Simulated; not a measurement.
## FeGe: which magnetic order is lowest

A self-consistent run ends on one state, which hangs on the start. Several orders of FeGe are therefore started and their energies compared.

Method: PBEsol; plane-wave spin-polarised DFT, collinear, default PAW files, self-consistent single point.

Most raw output is cut from this account.

### Step 1. Starting point

The structure is monoclinic, space group C2/m (No. 12). Conventional cell: a = 11.647 Å, b = 3.966 Å, c = 4.895 Å, α = 90.00°, β = 104.13°, γ = 90.00°. Nearest to Fe lie 4 Fe at 2.45 to 2.62 Å and 6 Ge at 2.46 to 2.47 Å. Nearest to Fe lie 6 Ge at 2.42 to 2.45 Å and 4 Fe at 2.45 to 2.64 Å. Fe has 6 Ge at 2.43 to 2.68 Å and 4 Fe at 2.47 to 2.64 Å nearest. Nearest to Ge lie 6 Fe at 2.42 to 2.68 Å and 2 Ge at 2.68 Å. Ge has 6 Fe at 2.45 to 2.52 Å nearest. Farther neighbours are not listed.

### Step 2. Start 1: ferro ++++

The first start has every moment pointing the same way.

input.yaml reads:

```yaml
crystal:
  lattice:
    - [5.8235100157, -1.9831577966, 0.0]
    - [5.8235100157, 1.9831577966, 0.0]
    - [-1.1951642388, 0.0, 4.746852323]
  atoms:
    - { symbol: Fe, position: [0.0, 0.0, 0.0], spin: 2.8 }
    - { symbol: Fe, position: [0.0, 0.0, 0.5], spin: 2.8 }
    - { symbol: Fe, position: [0.794095, 0.794095, 0.6356799], spin: 2.8 }
    - { symbol: Fe, position: [0.205905, 0.205905, 0.3643201], spin: 2.8 }
    - { symbol: Ge, position: [0.18771449, 0.18771449, 0.84894649] }
    - { symbol: Ge, position: [0.81228551, 0.81228551, 0.15105351] }
    - { symbol: Ge, position: [0.4312626, 0.4312626, 0.70739062] }
    - { symbol: Ge, position: [0.5687374, 0.5687374, 0.29260938] }
magnetization:
  spin_polarized: true
kpoints:
  mp_grid: { grid: [10, 10, 8] }
hamiltonian:
  xc: pbesol
scf:
  occupations: { method: fermi_dirac, width: 0.15 }
  lower_state_search: "off"
checkpoint:
  write: ground.run
  compress: false
  write_wavefunctions: false
  write_every: 100000
output:
  write_density: true
  write_potential: true
  elf: true
  volumetric_format: npy
```

Launch:

```
$ dft run input.yaml --threads 4 --pin off --max-ram 8192MiB --backend cpu --events-out ev --progress --plain --runs-dir out
```

The job ended after 2.5 min (4 threads of Arm Neoverse V1, shared host; peak memory 2.4 GiB; 9.8 min of CPU time).

Site moment by atom:

| atom | site moment (μB) |
| --- | --- |
| Fe1 | 1.40 |
| Fe2 | 1.17 |
| Fe3 | 1.72 |
| Fe4 | 1.72 |
| Ge5 | -0.05 |
| Ge6 | -0.05 |
| Ge7 | -0.05 |
| Ge8 | -0.05 |

The run ends ferromagnetic, with moments up to 1.72 μB.

Spin density in the ac plane of the conventional cell at fractional y = 0.000, with atoms of Fe and Ge within 0.2 Å of it.

Ten even steps from '0' (0.0 e/Å³) to '9' (3.6 e/Å³), each cell a mean:
```
410000000000000000000000000000004
000000000000000000000000000000001
000000000000000000000000000000000
000000000000000000000000014300000
000000000000000000000000159400000
410000000000000000000000134100002
610000111000000000000000000000004
100001572000000000000000000000001
000002761000000000000000000000000
000001210000000000000000000000000
000000000000000000000000000000000
210000000000000000000000000000000
720000000000000000000000000000014
```
Columns run along a (11.6 Å), rows up along c (4.9 Å), edges of the conventional cell, whose origin can differ from the input's. Atoms in or near the plane, at fractional coordinates: Fe at (0.00, 0.00), Fe at (0.00, 0.50), Fe at (0.79, 0.64), Fe at (0.21, 0.36), Ge at (0.19, 0.85), Ge at (0.81, 0.15), Ge at (0.43, 0.71), Ge at (0.57, 0.29).

Valence density in the ac plane of the conventional cell at fractional y = 0.000, with atoms of Fe and Ge within 0.2 Å of it. It is the smooth field of the valence electrons, not physical close to the nuclei.

Values in e/Å³, 7 rows by 16 columns, each cell a mean:
```
 7  1  6 14  0  0  0  1  0  0  0  0  0  0  0  7
 0  0  7  9  0  0  9 11  0  0  0  0  3  3  0  0
 5  1  0  0  0  0  8  6  0  0  0  1 18  9  0  2
16  1  1  6  1  0  0  0  0  1  0  0  3  1  0 11
 1  0  5 20  2  0  0  0  5 18  1  0  0  1  0  2
 1  0  1  2  0  0  0  0  4  7  0  0  8 16  1  1
14  1  0  1  0  0  0  0  0  0  0  0  5  6  0  7
```
Columns run along a (11.6 Å), rows up along c (4.9 Å), edges of the conventional cell, whose origin can differ from the input's. Atoms in or near the plane, at fractional coordinates: Fe at (0.00, 0.00), Fe at (0.00, 0.50), Fe at (0.79, 0.64), Fe at (0.21, 0.36), Ge at (0.19, 0.85), Ge at (0.81, 0.15), Ge at (0.43, 0.71), Ge at (0.57, 0.29).

ELF in the ac plane of the conventional cell at fractional y = 0.000, with atoms of Fe and Ge within 0.2 Å of it. It is the smooth field of the valence electrons, not physical close to the nuclei.

Values, 7 rows by 16 columns, each cell a mean:
```
0.45 0.36 0.26 0.12 0.31 0.18 0.29 0.38 0.36 0.12 0.08 0.34 0.41 0.39 0.29 0.45
0.28 0.46 0.22 0.20 0.36 0.32 0.18 0.14 0.31 0.10 0.10 0.22 0.33 0.31 0.24 0.24
0.39 0.30 0.43 0.34 0.31 0.39 0.16 0.22 0.36 0.19 0.18 0.22 0.69 0.50 0.24 0.29
0.63 0.25 0.29 0.43 0.24 0.32 0.31 0.40 0.42 0.31 0.36 0.23 0.31 0.29 0.27 0.53
0.28 0.26 0.38 0.72 0.28 0.16 0.13 0.31 0.23 0.08 0.34 0.36 0.37 0.40 0.37 0.29
0.25 0.25 0.25 0.29 0.26 0.13 0.06 0.28 0.23 0.19 0.30 0.33 0.20 0.11 0.45 0.31
0.61 0.27 0.44 0.42 0.39 0.11 0.11 0.34 0.41 0.30 0.14 0.29 0.22 0.26 0.37 0.44
```
Columns run along a (11.6 Å), rows up along c (4.9 Å), edges of the conventional cell, whose origin can differ from the input's. Atoms in or near the plane, at fractional coordinates: Fe at (0.00, 0.00), Fe at (0.00, 0.50), Fe at (0.79, 0.64), Fe at (0.21, 0.36), Ge at (0.19, 0.85), Ge at (0.81, 0.15), Ge at (0.43, 0.71), Ge at (0.57, 0.29).

### Step 3. Start 2: antiferro +−+−

Opposed moments come next; the k mesh has the same density, so that energies compare.

input.yaml, the sections that differ from step 2:

```yaml
crystal:
  lattice:
    - [5.8235100157, -1.9831577966, 0.0]
    - [5.8235100157, 1.9831577966, 0.0]
    - [-1.1951642388, 0.0, 4.746852323]
  atoms:
    - { symbol: Fe, position: [0.0, 0.0, 0.0], spin: 2.8 }
    - { symbol: Fe, position: [0.0, 0.0, 0.5], spin: -2.8 }
    - { symbol: Fe, position: [0.794095, 0.794095, 0.6356799], spin: 2.8 }
    - { symbol: Fe, position: [0.205905, 0.205905, 0.3643201], spin: -2.8 }
    - { symbol: Ge, position: [0.18771449, 0.18771449, 0.84894649] }
    - { symbol: Ge, position: [0.81228551, 0.81228551, 0.15105351] }
    - { symbol: Ge, position: [0.4312626, 0.4312626, 0.70739062] }
    - { symbol: Ge, position: [0.5687374, 0.5687374, 0.29260938] }
# magnetization, kpoints, hamiltonian, scf, checkpoint: as in step 2
# output: removed
```

It took 6.4 min on 4 threads; peak memory 2.6 GiB.

Residual by cycle:

cycle, log10 residual and a bar from the least value:
```
        1        1.2 ##############################
        6       -0.5 ###################
       10       -1.4 ##############
       15       -1.8 ###########
       20       -1.0 ################
       24       -1.3 ###############
       29       -0.8 #################
       33       -2.3 ########
       38       -2.1 #########
       43       -2.2 #########
       47       -3.6 
       52       -2.5 #######
```

The run was cut off at its time limit.

After 52 cycles the residual stands at 0.0029.

The program's message: “Error: SIGTERM received: cancelled by the caller after 52 completed SCF iterations”

### Step 4. Run 3 (antiferro ++−−)

The density is converged from the given moments; the state reached depends on that start.

input.yaml: that of step 3 with these lines changed.

```diff
@@ -7,4 +7,4 @@
     - { symbol: Fe, position: [0.0, 0.0, 0.0], spin: 2.8 }
-    - { symbol: Fe, position: [0.0, 0.0, 0.5], spin: -2.8 }
-    - { symbol: Fe, position: [0.794095, 0.794095, 0.6356799], spin: 2.8 }
+    - { symbol: Fe, position: [0.0, 0.0, 0.5], spin: 2.8 }
+    - { symbol: Fe, position: [0.794095, 0.794095, 0.6356799], spin: -2.8 }
     - { symbol: Fe, position: [0.205905, 0.205905, 0.3643201], spin: -2.8 }
```

Elapsed: 2.4 min, on 4 threads; peak memory 2.4 GiB; 8.7 min of CPU time.

Site moment by atom:

| atom | site moment (μB) |
| --- | --- |
| Fe1 | 0.92 |
| Fe2 | 1.27 |
| Fe3 | -1.79 |
| Fe4 | -1.79 |
| Ge5 | 0.01 |
| Ge6 | 0.01 |
| Ge7 | 0.00 |
| Ge8 | 0.00 |

The run ends ferrimagnetic, with moments up to 1.79 μB, 8.91 meV an atom above the first run in free energy.

### Step 5. Order 4, typed as antiferro q=(1/2,1/2,0) +−+−+−−+

Wavevectors q are in fractions of the reciprocal vectors of the first cell as typed.

This order needs a doubled cell of 16 atoms.

input.yaml reads:

```yaml
crystal:
  lattice:
    - [11.6470200314, -3.9663155932, 0.0]
    - [11.6470200314, 0.0, 0.0]
    - [-1.1951642388, 0.0, 4.746852323]
  atoms:
    - { symbol: Fe, position: [0.0, 0.0, 0.0], spin: 2.8 }
    - { symbol: Fe, position: [0.5, 0.0, 0.0], spin: -2.8 }
    - { symbol: Fe, position: [0.0, 0.0, 0.5], spin: 2.8 }
    - { symbol: Fe, position: [0.5, 0.0, 0.5], spin: -2.8 }
    - { symbol: Fe, position: [0.0, 0.794095, 0.6356799], spin: 2.8 }
    - { symbol: Fe, position: [0.5, 0.794095, 0.6356799], spin: -2.8 }
    - { symbol: Fe, position: [0.0, 0.205905, 0.3643201], spin: -2.8 }
    - { symbol: Fe, position: [0.5, 0.205905, 0.3643201], spin: 2.8 }
    - { symbol: Ge, position: [0.0, 0.18771449, 0.84894649] }
    - { symbol: Ge, position: [0.5, 0.18771449, 0.84894649] }
    - { symbol: Ge, position: [0.0, 0.81228551, 0.15105351] }
    - { symbol: Ge, position: [0.5, 0.81228551, 0.15105351] }
    - { symbol: Ge, position: [0.0, 0.4312626, 0.70739062] }
    - { symbol: Ge, position: [0.5, 0.4312626, 0.70739062] }
    - { symbol: Ge, position: [0.0, 0.5687374, 0.29260938] }
    - { symbol: Ge, position: [0.5, 0.5687374, 0.29260938] }
magnetization:
  spin_polarized: true
kpoints:
  mp_grid: { grid: [5, 10, 8] }
hamiltonian:
  xc: pbesol
scf:
  occupations: { method: fermi_dirac, width: 0.15 }
  lower_state_search: "off"
checkpoint:
  write: ground.run
  compress: false
  write_wavefunctions: false
  write_every: 100000
```

It took 5.8 min on 4 threads; peak memory 4.6 GiB; 23 min of CPU time.

The run ends antiferromagnetic, with moments up to 1.80 μB, 2.65 meV an atom above the first run in free energy.

### Step 6. Order 5, typed as antiferro q=(0,1/2,1/2) +−+−+−+−

The cell is doubled to 16 atoms to hold this order.

This run holds the same structure in another cell (a 12.304 → 6.152 Å, b 11.647 → 12.304 Å, c 4.895 → 6.920 Å, α 104.1 → 43.5°, β 103.4 → 57.3°, γ 18.8 → 37.6°).

input.yaml reads:

```yaml
crystal:
  lattice:
    - [5.8235100157, -1.9831577966, 0.0]
    - [11.6470200314, 3.9663155932, 0.0]
    - [4.6283457769, 1.9831577966, 4.746852323]
  atoms:
    - { symbol: Fe, position: [0.0, 0.0, 0.0], spin: 2.8 }
    - { symbol: Fe, position: [0.0, 0.5, 0.0], spin: -2.8 }
    - { symbol: Fe, position: [0.0, 0.75, 0.5], spin: 2.8 }
    - { symbol: Fe, position: [0.0, 0.25, 0.5], spin: -2.8 }
    - { symbol: Fe, position: [0.794095, 0.07920755, 0.6356799], spin: 2.8 }
    - { symbol: Fe, position: [0.794095, 0.57920755, 0.6356799], spin: -2.8 }
    - { symbol: Fe, position: [0.205905, 0.92079245, 0.3643201], spin: 2.8 }
    - { symbol: Fe, position: [0.205905, 0.42079245, 0.3643201], spin: -2.8 }
    - { symbol: Ge, position: [0.18771449, 0.669384, 0.84894649] }
    - { symbol: Ge, position: [0.18771449, 0.169384, 0.84894649] }
    - { symbol: Ge, position: [0.81228551, 0.330616, 0.15105351] }
    - { symbol: Ge, position: [0.81228551, 0.830616, 0.15105351] }
    - { symbol: Ge, position: [0.4312626, 0.86193599, 0.70739062] }
    - { symbol: Ge, position: [0.4312626, 0.36193599, 0.70739062] }
    - { symbol: Ge, position: [0.5687374, 0.13806401, 0.29260938] }
    - { symbol: Ge, position: [0.5687374, 0.63806401, 0.29260938] }
magnetization:
  spin_polarized: true
kpoints:
  mp_grid: { grid: [9, 6, 7] }
hamiltonian:
  xc: pbesol
scf:
  occupations: { method: fermi_dirac, width: 0.15 }
  lower_state_search: "off"
checkpoint:
  write: ground.run
  compress: false
  write_wavefunctions: false
  write_every: 100000
```

It took 6.4 min on 4 threads; peak memory 5.7 GiB.

Residual by cycle:

cycle, log10 residual and a bar from the least value:
```
        1        1.5 ##############################
        3        1.5 ##############################
        4        0.7 #########################
        6       -0.7 ################
        8       -0.7 ################
        9       -2.2 #######
       11       -2.4 #####
       12       -3.2 
       14       -0.1 ####################
       16       -1.3 ############
       17       -2.3 ######
       19       -0.9 ###############
```

The run was cut off at its time limit.

After 19 cycles the residual stands at 0.12.

The program's message: “Error: SIGTERM received: cancelled by the caller after 19 completed SCF iterations”

### Step 7. Energies of the orders

Lowest of the starts tried; no proof of the ground state. Ranking, by row:

| typed order | final state | order kept | energy over the lowest (meV an atom) | energy (meV a magnetic atom) | largest moment (μB) | net moment (μB a cell) | atoms |
| --- | --- | --- | --- | --- | --- | --- | --- |
| ferro ++++ | ferromagnetic | yes | 0 | 0 | 1.721 | 5.742 | 8 |
| antiferro q=(1/2,1/2,0) +-+-+--+ | antiferromagnetic | yes | 2.65 | 5.301 | 1.796 | 0 | 16 |
| antiferro ++-- | ferrimagnetic | yes | 8.905 | 17.81 | 1.794 | -1.373 | 8 |

### Step 8. Outcome

```yaml
lowest_state_found: ferromagnetic (typed ferro ++++)
largest_site_moment_in_that_state: 1.72 μB
net_moment_a_cell_in_that_state: 5.74 μB
next_state: antiferromagnetic, 5.30 meV a magnetic atom higher
```

**Reading.** Of the runs that finished, the ferromagnetic state from the start «ferro ++++» lies lowest, with moments up to 1.72 μB, 5.3 meV a magnetic atom below the next, an antiferromagnetic state. Not in the ranking, since the run did not finish: «antiferro +−+−» and «antiferro q=(0,1/2,1/2) +−+−+−+−». These are free energies at a smearing of 0.15 eV; extrapolated to zero width the step to the next state is 2.31 meV a magnetic atom.

What this leaves open: Only free energies at a smearing of 0.15 eV are compared; with states at the Fermi level the differences shift at zero width. Only 3 distinct collinear end states were compared; further patterns, canted and longer-period orders are not in the ranking. The cell is a computed entry of a database, at its computed volume; whether it is the phase that this substance takes at low temperature was not checked, so the results belong to this structure alone. The program's own search for lower states was off in the run that this rests on.

[Logs and program files are shortened in this print: banners, set-up blocks, solver, clock and traceback lines can be left out without a mark of their own.]

[Logs are printed without paths, hosts, clocks, repeated set-up lines and the standing remarks that a program may print on its own settings, such as how far it seeks lower states.]

[Hosts, paths, dates, database ids (printed as entryN), source tags and the programs' standing remarks are cut or masked in the printed files.]

[Where a cell is said to come from a database of computed structures, the database is the Materials Project.]
